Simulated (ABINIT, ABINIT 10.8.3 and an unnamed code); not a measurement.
**Excitons of Rb2Te (Fm-3m): kernels and approximations**

Aim: the absorption spectrum of Rb2Te (Fm-3m) with electron-hole interaction, and what each part of the kernel does.

Program: ABINIT 10.8.3 and the unnamed code. Level of theory: LDA and many-body steps on it, plane waves. Results are calculated unless marked as measured.

Report form: the programs' logs are mostly left out.

### 1. The structure

It takes space group Fm-3m (No. 225, cubic). The conventional cell has a = 8.562 Å, b = 8.562 Å, c = 8.562 Å, α = 90.00°, β = 90.00°, γ = 90.00°. Rb has 4 Te at 3.71 Å nearest. Nearest to Te lie 8 Rb at 3.71 Å. Farther neighbours and most contacts between anions are not listed.

The cell and positions are those that the Materials Project relaxed with its own functionals (PBE, PBE+U or r2SCAN), kept fixed. Spin-orbit coupling is left out unless a step names it.

### 2. Empty states on the mesh, 2×2×2 mesh, 140 bands

This step: ABINIT 10.8.3; DFT, LDA, plane waves, norm-conserving pseudopotentials.

The sums over transitions need many empty states on a uniform mesh; this step solves for them.

File run.abi:

```
acell 3*1.0 Angstrom
rprim 
  -0.000000000000 4.281104429000 4.281104429000
  4.281104429000 -0.000000000000 4.281104429000
  4.281104429000 4.281104429000 -0.000000000000
ntypat 2
znucl 37 52
natom 3
typat 1 1 2
xred 
  0.250000000000 0.250000000000 0.250000000000
  0.750000000000 0.750000000000 0.750000000000
  0.000000000000 0.000000000000 0.000000000000
pp_dirpath "pseudos"
pseudos "Rb.upf, Te.upf"
ecut 39
ngkpt 2 2 2
nshiftk 1
shiftk 0 0 0
kptopt 1
chksymbreak 0
iscf -2
irdden 1
istwfk *1
nband 140
nbdbuf 12
tolwfr 1e-09
nstep 60
prtvol 0
indata_prefix "in"
outdata_prefix "out"
tmpdata_prefix "tmp"
```

Run with:

```sh
OMP_NUM_THREADS=1 mpirun -n 3 abinit run.abi > log
```

On 3 MPI ranks of Intel Xeon Platinum 8488C (Sapphire Rapids), shared host.

This step gave:

```
gap                                                           : 1.648 eV
k of the valence top                                          : 0.5, 0.5, 0
k of the conduction bottom                                    : 0, 0, 0
least direct gap                                              : 1.851 eV
k points computed                                             : 3
lowest point of the top converged band, above the valence top : 39.79 eV
```

On this mesh the gap is 1.648 eV.

The density comes from a self-consistent run that is not shown.

### 3. Screening, 2×2×2 mesh, 128 bands, screening to 98 eV

The RPA dielectric matrix is built and inverted for each q.

This step: RPA screening on LDA, plane waves, norm-conserving pseudopotentials.

run.abi, as its differences from that of step 2:

```diff
@@ -21,10 +21,11 @@
 chksymbreak 0
-iscf -2
-irdden 1
 istwfk *1
-nband 140
-nbdbuf 12
-tolwfr 1e-09
-nstep 60
-prtvol 0
+occopt 1
+irdwfk 1
+optdriver 3
+nband 128
+ecuteps 3.6
+inclvkb 2
+awtr 1
+symchi 1
 indata_prefix "in"
```

Run with:

```sh
OMP_NUM_THREADS=1 mpirun -n 4 abinit run.abi > log
```

Hardware: 4 MPI ranks.

This step gave:

| Property | Result |
| --- | --- |
| ε∞ with local fields, on this mesh, along the program's q direction | 4.565 |
| the same without local fields | 5.717 |
| plasma frequency | 19.21 eV |
| plane waves in the screening matrix | 331 |

Local fields lower ε∞ by 20 %. On a Γ-centred mesh this coarse the value itself is usually too large, while a short band sum pulls it down.

### 4. Self-energy, 2×2×2 mesh, 128 bands, screening to 98 eV

The self-energy is evaluated for the states that the input lists, and the levels follow from it, in one-shot runs by the linearised quasiparticle equation.

This step: G0W0 on LDA, plane waves, norm-conserving pseudopotentials.

run.abi, as its differences from that of step 3:

```diff
@@ -24,8 +24,17 @@
 irdwfk 1
-optdriver 3
+optdriver 4
 nband 128
+gwcalctyp 0
+ecutsigx 39
+symsigma 1
+nkptgw 2
+kptgw 
+  0.5000000000 0.5000000000 0.0000000000
+  0.0000000000 0.0000000000 0.0000000000
+bdgw 
+  20 23
+  19 24
 ecuteps 3.6
-inclvkb 2
-awtr 1
-symchi 1
+irdscr 1
+ppmodel 1
 indata_prefix "in"
```

Numbers from this step:

| Property | Result |
| --- | --- |
| G0W0 gap on the points computed | 2.862 eV |
| starting gap on the mesh | 1.648 eV |
| k of the valence top | 0.5, 0.5, 0 |
| k of the conduction bottom | 0, 0, 0 |
| least direct G0W0 gap on the computed points | 3.07 eV |

The gap on the mesh goes from 1.65 eV to 2.86 eV, a correction of +1.21 eV.

The gap opens by 1.214 eV; the next steps shift the empty bands rigidly by 1.214 eV.

### 5. Excitons

Light makes an electron and a hole together. The Bethe-Salpeter equation adds their screened attraction and their exchange, in a window of bands around the gap.

This step: Bethe-Salpeter equation on LDA with a scissors shift, plane waves, norm-conserving pseudopotentials.

run.abi, as its differences from that of step 4:

```diff
@@ -24,17 +24,17 @@
 irdwfk 1
-optdriver 4
-nband 128
-gwcalctyp 0
-ecutsigx 39
-symsigma 1
-nkptgw 2
-kptgw 
-  0.5000000000 0.5000000000 0.0000000000
-  0.0000000000 0.0000000000 0.0000000000
-bdgw 
-  20 23
-  19 24
+optdriver 99
+bs_calctype 1
+mbpt_sciss 1.214 eV
+bs_loband 19
+nband 30
+bs_exchange_term 1
+bs_coulomb_term 11
+bs_coupling 0
+bs_algorithm 1
+bs_freq_mesh 0 9 0.05 eV
+zcut 0.15 eV
 ecuteps 3.6
+ecutwfn 19.5
+inclvkb 2
 irdscr 1
-ppmodel 1
 indata_prefix "in"
```

Numbers from this step:

```
direct gap of the transition levels                            : 3.066 eV
transitions in the window                                      : 216
first strong exciton (over a fiftieth of the strongest listed) : 2.356 eV
lowest state                                                   : 2.356 eV
binding of the lowest state below the direct gap               : 0.7096 eV
Coulomb term of one mesh cell                                  : 0.8304 eV
```

The binding is 0.85 times the screened Coulomb term of one mesh cell (0.83 eV), so it is not shown settled.

The lowest state lies at 2.356 eV, 0.710 eV under the direct gap.

Lines within 3 meV are set at the lowest of them, and the highest group, which the list may cut short, is left out. Exciton lines, with heights relative to the strongest:

| position (eV) | lines merged | oscillator strength, relative |
| --- | --- | --- |
| 2.356 | 3 | 100 |
| 3.300 | 1 | 0.0 |
| 3.364 | 2 | 1.7 |
| 3.408 | 2 | 2.7 |
| 3.438 | 1 | 1.9 |
| 4.020 | 1 | 0.0 |
| 4.031 | 2 | 15 |
| 4.065 | 1 | 20 |
| 4.112 | 2 | 2.1 |

The ε₂ has structure finer than the step of the table below, so its rows give means over 0.25 eV, whole bins alone (the curve runs from 0 to 9 eV). Peaks (eV: height): BSE 2.350: 12.3, 4.300: 9.75, 6.800: 6.16, 8.100: 5.64; no electron-hole interaction 3.050: 9.42, 4.850: 15.9, 7.400: 6.19; Kohn-Sham, no shift 1.850: 9.50, 3.650: 15.9, 6.200: 6.19.

Mean over the three Cartesian directions of q; broadening 0.15 eV; transition window only. Limits: finite bands, cutoff and mesh; no spin-orbit coupling; coarse k mesh; exciton not shown settled in the k mesh. The ε₂ by photon energy; means over each step:

| photon energy (eV) | BSE | no electron-hole interaction | Kohn-Sham, no shift |
| --- | --- | --- | --- |
| 0.25 | 0.0280 | 0.0127 | 0.0465 |
| 0.50 | 0.0593 | 0.0262 | 0.102 |
| 0.75 | 0.0985 | 0.0414 | 0.181 |
| 1.00 | 0.154 | 0.0595 | 0.319 |
| 1.25 | 0.241 | 0.0825 | 0.628 |
| 1.50 | 0.404 | 0.114 | 1.69 |
| 1.75 | 0.785 | 0.160 | 6.46 |
| 2.00 | 2.10 | 0.236 | 5.33 |
| 2.25 | 8.21 | 0.382 | 1.56 |
| 2.50 | 7.07 | 0.735 | 1.03 |
| 2.75 | 1.91 | 2.06 | 1.62 |
| 3.00 | 1.00 | 7.22 | 1.78 |
| 3.25 | 1.14 | 4.43 | 2.73 |
| 3.50 | 1.45 | 1.41 | 9.52 |
| 3.75 | 2.05 | 1.06 | 12.7 |
| 4.00 | 5.81 | 1.74 | 4.87 |
| 4.25 | 8.90 | 1.78 | 3.05 |
| 4.50 | 5.77 | 3.17 | 3.65 |
| 4.75 | 3.50 | 11.1 | 2.97 |
| 5.00 | 3.69 | 11.6 | 1.59 |
| 5.25 | 1.63 | 4.34 | 1.52 |
| 5.50 | 0.973 | 2.99 | 0.867 |
| 5.75 | 1.08 | 3.82 | 1.08 |
| 6.00 | 0.808 | 2.61 | 3.02 |
| 6.25 | 0.883 | 1.61 | 5.24 |
| 6.50 | 2.16 | 1.41 | 3.96 |
| 6.75 | 5.24 | 0.853 | 3.62 |
| 7.00 | 3.24 | 1.19 | 1.68 |
| 7.25 | 2.61 | 3.60 | 2.16 |
| 7.50 | 3.10 | 4.96 | 1.57 |
| 7.75 | 2.31 | 4.10 | 0.509 |
| 8.00 | 4.41 | 3.25 | 0.260 |
| 8.25 | 3.24 | 1.62 | 0.169 |
| 8.50 | 0.918 | 2.28 | 0.123 |
| 8.75 | 0.412 | 1.33 | 0.0950 |

### 6. Triplet (no exchange term)

run.abi, as its differences from that of step 5:

```diff
@@ -28,4 +28,4 @@
 bs_loband 19
-nband 30
-bs_exchange_term 1
+nband 25
+bs_exchange_term 0
 bs_coulomb_term 11
@@ -33,3 +33,3 @@
 bs_algorithm 1
-bs_freq_mesh 0 9 0.05 eV
+bs_freq_mesh 0 7 0.05 eV
 zcut 0.15 eV
```

The lowest triplet lies at 2.292 eV; without spin-orbit coupling triplets are dark, so no spectrum is read.

### 7. Beyond Tamm-Dancoff

run.abi, as its differences from that of step 6:

```diff
@@ -29,5 +29,5 @@
 nband 25
-bs_exchange_term 0
+bs_exchange_term 1
 bs_coulomb_term 11
-bs_coupling 0
+bs_coupling 1
 bs_algorithm 1
```

This step gave:

```yaml
direct_gap_of_the_transition_levels: 3.066 eV
transitions_in_the_window: 96
lowest_state: 2.36 eV
binding_of_the_lowest_state_below_the_direct_gap: 0.7055 eV
coulomb_term_of_one_mesh_cell: 0.8304 eV
```

The binding is 0.85 times the screened Coulomb term of one mesh cell (0.83 eV), so it is not shown settled.

The lowest state lies at 2.360 eV, 0.706 eV under the direct gap.

### 8. Dielectric constant by perturbation theory

This step: unnamed code; DFT, LDA, linear response to an electric field, plane waves, PAW.

ε∞ sets how strongly the crystal screens. Perturbation theory gives it with local fields and without a sum over empty bands.

File input.yaml:

```yaml
crystal:
  lattice:
    - [0.0, 4.281104429, 4.281104429]
    - [4.281104429, 0.0, 4.281104429]
    - [4.281104429, 4.281104429, 0.0]
  atoms:
    - { symbol: Rb, position: [0.25, 0.25, 0.25] }
    - { symbol: Rb, position: [0.75, 0.75, 0.75] }
    - { symbol: Te, position: [0.0, 0.0, 0.0] }
kpoints:
  mp_grid: { grid: [4, 4, 4] }
hamiltonian:
  xc: lda
scf:
  occupations: { method: fixed }
dielectric: {}
```

Run with:

```sh
dft run input.yaml --threads 4 --pin off --max-ram 7372MiB --backend cpu --events-out ev --progress --plain --runs-dir out
```

Run time: 10 s. Hardware: 4 threads; peak memory 0.72 GiB; 36 s of CPU time.

The field response gives a mean ε∞ of 3.58, which the model screening below takes as its input.

### 9. Model screening

This step: ABINIT 10.8.3; Bethe-Salpeter equation on LDA with a scissors shift, plane waves, norm-conserving pseudopotentials.

run.abi, as its differences from that of step 7:

```diff
@@ -28,8 +28,8 @@
 bs_loband 19
-nband 25
+nband 30
 bs_exchange_term 1
-bs_coulomb_term 11
-bs_coupling 1
-bs_algorithm 1
-bs_freq_mesh 0 7 0.05 eV
+bs_coulomb_term 21
+bs_coupling 0
+bs_algorithm 2
+bs_freq_mesh 0 9 0.05 eV
 zcut 0.15 eV
@@ -38,3 +38,6 @@
 inclvkb 2
-irdscr 1
+mdf_epsinf 3.58
+irdden 1
+bs_haydock_niter 300
+bs_haydock_tol -0.02 0
 indata_prefix "in"
```

Run with:

```sh
OMP_NUM_THREADS=1 mpirun -n 4 abinit run.abi > log
```

Numbers from this step:

```yaml
direct_gap_of_the_transition_levels: 3.066 eV
transitions_in_the_window: 216
coulomb_term_of_one_mesh_cell: 1.060 eV
```

### 10. Empty states on the mesh, 4×4×4 mesh, 36 bands

This step: DFT, LDA, plane waves, norm-conserving pseudopotentials.

File run.abi:

```
acell 3*1.0 Angstrom
rprim 
  -0.000000000000 4.281104429000 4.281104429000
  4.281104429000 -0.000000000000 4.281104429000
  4.281104429000 4.281104429000 -0.000000000000
ntypat 2
znucl 37 52
natom 3
typat 1 1 2
xred 
  0.250000000000 0.250000000000 0.250000000000
  0.750000000000 0.750000000000 0.750000000000
  0.000000000000 0.000000000000 0.000000000000
pp_dirpath "pseudos"
pseudos "Rb.upf, Te.upf"
ecut 39
ngkpt 4 4 4
nshiftk 1
shiftk 0.11 0.21 0.31
kptopt 3
chksymbreak 0
iscf -2
irdden 1
istwfk *1
nband 36
nbdbuf 4
tolwfr 1e-09
nstep 60
prtvol 0
indata_prefix "in"
outdata_prefix "out"
tmpdata_prefix "tmp"
```

Hardware: 4 MPI ranks.

This step gave:

```
gap                                                           : 1.745 eV
k of the valence top                                          : -0.4725, -0.4475, 0.0775
k of the conduction bottom                                    : 0.0275, 0.0525, 0.0775
least direct gap                                              : 1.939 eV
k points computed                                             : 64
lowest point of the top converged band, above the valence top : 7.850 eV
```

On this mesh the gap is 1.745 eV.

### 11. Denser, shifted k mesh (4×4×4)

This step: Bethe-Salpeter equation on LDA with a scissors shift, plane waves, norm-conserving pseudopotentials.

run.abi, as its differences from that of step 10:

```diff
@@ -21,10 +21,23 @@
 chksymbreak 0
-iscf -2
+istwfk *1
+occopt 1
+irdwfk 1
+optdriver 99
+bs_calctype 1
+mbpt_sciss 1.214 eV
+bs_loband 19
+nband 30
+bs_exchange_term 1
+bs_coulomb_term 21
+bs_coupling 0
+bs_algorithm 2
+bs_freq_mesh 0 9 0.05 eV
+zcut 0.15 eV
+ecuteps 3
+ecutwfn 19.5
+inclvkb 2
+mdf_epsinf 3.58
 irdden 1
-istwfk *1
-nband 36
-nbdbuf 4
-tolwfr 1e-09
-nstep 60
-prtvol 0
+bs_haydock_niter 300
+bs_haydock_tol -0.02 0
 indata_prefix "in"
```

Hardware: 4 MPI ranks.

This step gave:

| Property | Result |
| --- | --- |
| direct gap of the transition levels | 3.153 eV |
| transitions in the window | 1728 |
| Coulomb term of one mesh cell | 0.5299 eV |

[end of part 1 of 2]

[Paths, hosts, dates, memory and timing lines, banners, echoed tables and standing remarks are left out of the program output.]

[Logs are printed without paths, hosts, clocks, repeated set-up lines and the standing remarks that a program may print on its own settings, such as how far it seeks lower states.]

[Runs of the session that timed out or met a known fault of the program may be left out.]

[Hosts, paths, dates, database ids (printed as entryN), source tags and the programs' standing remarks are cut or masked in the printed files.]

[G0W0 gaps are taken among the corrected bands and points alone; a level outside them can change the order at an edge.]

[Where the unnamed code stands beside ABINIT at settings called matched, ABINIT's density can come from a denser mesh and the files from another edition; pairs whose starting gaps differed by over 0.03 eV were left out, so agreement reads better than it is.]
